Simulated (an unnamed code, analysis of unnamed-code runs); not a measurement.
# A hop of Cs in Cs2HgF4 (I4/mmm), charge 0, part 2 of 4

How high is the barrier when Cs changes place in Cs2HgF4 (I4/mmm)? The case: V_Cs hop (4.1 Å), charge 0, in a cell of 28 host atoms with 1 Cs taken out.

unnamed code; plane-wave PAW DFT, PBEsol; nudged elastic band between two relaxed defect structures.

So far: The starting structure; Relaxation of the start point, charge 0.

### 3. Relaxation of the end point, charge 0

Level of this step: plane-wave PAW DFT, PBEsol; relaxation of all atoms of a defect supercell (unnamed code).

The end point is relaxed in the same cell and settings, so that the two energies compare. Atoms more than 3.2 Å from the middle of the hop start where the first relaxation left them, the nearer ones on or close to their ideal places, with small random displacements.

Contents of q0_M1.end/input.yaml:

```yaml
crystal:
  lattice:
    - [0.0, -9.3073282, 0.0]
    - [9.3073282, 0.0, 0.0]
    - [-2.32683205, 2.32683205, 7.13660657]
  atoms:
    - { symbol: Cs, position: [0.17598624, 0.17607707, 0.71623072] }
    - { symbol: Cs, position: [0.32470848, 0.32465088, 0.28516386] }
    - { symbol: Hg, position: [-0.0026961, -0.00270673, 0.00018143] }
    - { symbol: F, position: [0.06669056, 0.0668499, 0.30226199] }
[... 5 atom lines left out ...]
    - { symbol: Hg, position: [-0.00337961, 0.50030166, -0.00340799] }
    - { symbol: F, position: [0.06658082, 0.5810085, 0.3014883] }
[... 1 atom line left out ...]
    - { symbol: F, position: [0.0, 0.75, 0.0] }
[... 3 atom lines left out ...]
    - { symbol: Hg, position: [0.50018786, -0.00343126, -0.00355641] }
[... 3 atom lines left out ...]
    - { symbol: F, position: [0.75, 0.0, 0.0] }
    - { symbol: Cs, position: [0.678314, 0.678314, -0.286744] }
    - { symbol: Hg, position: [0.49669688, 0.49662906, -0.01809566] }
    - { symbol: F, position: [0.57606921, 0.57580788, 0.27545396] }
[... 1 atom line left out ...]
    - { symbol: F, position: [0.5, 0.75, 0.0] }
    - { symbol: F, position: [0.75, 0.5, 0.0] }
basis:
  ecutwfc: 420
  xc_grid: 2
hamiltonian:
  xc: pbesol
kpoints:
  mp_grid: { grid: [1, 1, 1], shift: [0.25, 0.25, 0.25] }
magnetization:
  spin_polarized: true
  initial_magnetization: 1
  spin_locking: { lock_magnetization: hard }
scf:
  occupations: { method: fixed }
  max_iter: 100
output:
  forces: true
relax:
  f_tol: 0.02
  max_steps: 70
  random_displacement: { amplitude: 0.01, seed: 3818 }
```

Command:

```console
$ dft run input.yaml --threads 4 --pin off --max-ram 7536MiB --backend cpu --events-out ev --progress --plain --runs-dir out
```

Numbers of over 12 decimals in the logs are rounded to 6 here.

The log of the run:

```text
[...]
Crystal: 27 atoms, lattice volume = 618.218 Å³
Basis set: ecut = 420 eV, 12065 PW (Γ), exchange–correlation on 128×128×108 points (8 copies of the dense FFT grid, shifted against one another)
Bands: 155, of which v1, the nominal top of the filled ones, is band 128 counted from 1 (127 counted from 0)
Symmetry: 1 space group operations
k-points: 1
[...]
Starting moments: Σ|m| = 1 μB on 27 of 27 sites
[...]
SCF iter   1: F=—  HF=-106637.675145 eV  |F-HF|=—  |Δ(HF+E_count)|=         —  Δρ=9.51e-2 (↑9.17e-2 ↓9.51e-2)  dr2=1.96e2  dr2_m=1.35e-1  M=1.000 μB ∫|m|=1.063 μB  β_m=0.30  ethr=3.10e-3  ⟨swp⟩=6.0  Hψ=1148  notcnv=0  defer=48
[...]
- { symbol: F, position: [-0.000382, 0.248544, -0.006867] }
    - { symbol: F, position: [0.248692, -0.000482, -0.006708] }
    - { symbol: Cs, position: [0.170522, 0.680871, 0.706829] }
    - { symbol: Cs, position: [0.326908, 0.812414, 0.283297] }
    - { symbol: Hg, position: [-0.002130, 0.501804, 0.002726] }
    - { symbol: F, position: [0.092234, 0.557285, 0.302356] }
    - { symbol: F, position: [0.432816, 0.917513, 0.697638] }
    - { symbol: F, position: [0.018086, 0.748862, 0.004097] }
    - { symbol: F, position: [0.245182, 0.492893, -0.015193] }
    - { symbol: Cs, position: [0.680908, 0.170461, 0.706858] }
    - { symbol: Cs, position: [0.812588, 0.326704, 0.283305] }
    - { symbol: Hg, position: [0.501920, -0.002255, 0.002739] }
[...]
- { symbol: Cs, position: [0.685955, 0.685804, -0.267334] }
    - { symbol: Hg, position: [0.501051, 0.500932, -0.000998] }
    - { symbol: F, position: [0.557793, 0.557734, 0.299213] }
    - { symbol: F, position: [0.921493, 0.921294, 0.724253] }
    - { symbol: F, position: [0.478370, 0.746406, -0.012670] }
    - { symbol: F, position: [0.746564, 0.478275, -0.012522] }
[key lines of the parts left out:]
SCF converged after 4 iterations
Magnetization: 1.0000 μB (128.0000 up, 127.0000 down)
Free energy (F): -106591.940395 eV
Fermi energy:    3.556254 (↑ 3.447783, ↓ 3.556254) eV
```

Run time: 83 s. Hardware: 4 threads of Intel Xeon Platinum 8488C (Sapphire Rapids), shared host; peak memory 1.3 GiB; 5.2 min of CPU time.

Relaxation path:

| step | energy less that of the first step (eV) | largest force component (eV/Å) |
| --- | --- | --- |
| 1 | 0.0000 | 0.6298 |
| 2 | -0.5180 | 0.2086 |
| 3 | -0.6107 | 0.1217 |
| 4 | -0.6402 | 0.0579 |
| 5 | -0.6464 | 0.0674 |
| 6 | -0.6474 | 0.0414 |
| 7 | -0.6477 | 0.0066 |
| 8 | -0.6477 | 0.0066 |

The atoms that moved most (Å, from the sites as typed, ahead of the random displacement, the mean shift of all atoms taken out):

| atom | dx | dy | dz | length |
| --- | --- | --- | --- | --- |
| F25 | -0.237 | 0.236 | 0.171 | 0.375 |
| F24 | -0.222 | 0.226 | 0.172 | 0.360 |
| F12 | -0.212 | -0.255 | 0.009 | 0.332 |
| F4 | 0.231 | -0.231 | 0.048 | 0.330 |
| F19 | 0.254 | 0.209 | 0.007 | 0.329 |
| F11 | -0.221 | -0.237 | 0.009 | 0.324 |
| F18 | 0.235 | 0.221 | 0.008 | 0.322 |
| F5 | 0.209 | -0.214 | 0.048 | 0.303 |

Neighbours of Cs22 at the end:

| atom | distance (Å) |
| --- | --- |
| F24 | 3.104 |
| F26 | 3.111 |
| F27 | 3.111 |
| F25 | 3.128 |
| F21 | 3.131 |
| F13 | 3.131 |
| F19 | 3.199 |
| F12 | 3.201 |
| F5 | 3.259 |

This step gave:

```
free energy                                                                                       : -106591.9404 eV
total moment                                                                                      : 1 μB
integral of the absolute spin density                                                             : 1.111 μB
spin contamination                                                                                : 9.45e-4
r.m.s. move of the farther half of the atoms                                                      : 0.1227 Å
largest move from the ideal geometry of this structure, a common shift of the far atoms taken out : 0.3317 Å
```

The relaxation gained 0.648 eV and ended with a largest force component of 0.0066 eV/Å. The end lies within 1 meV of the start.

[end of part 2 of 4]

[Logs are printed without paths, hosts, clocks, repeated set-up lines and the standing remarks that a program may print on its own settings, such as how far it seeks lower states.]

[Hosts, paths, dates, database ids (printed as entryN), source tags and the programs' standing remarks are cut or masked in the printed files.]
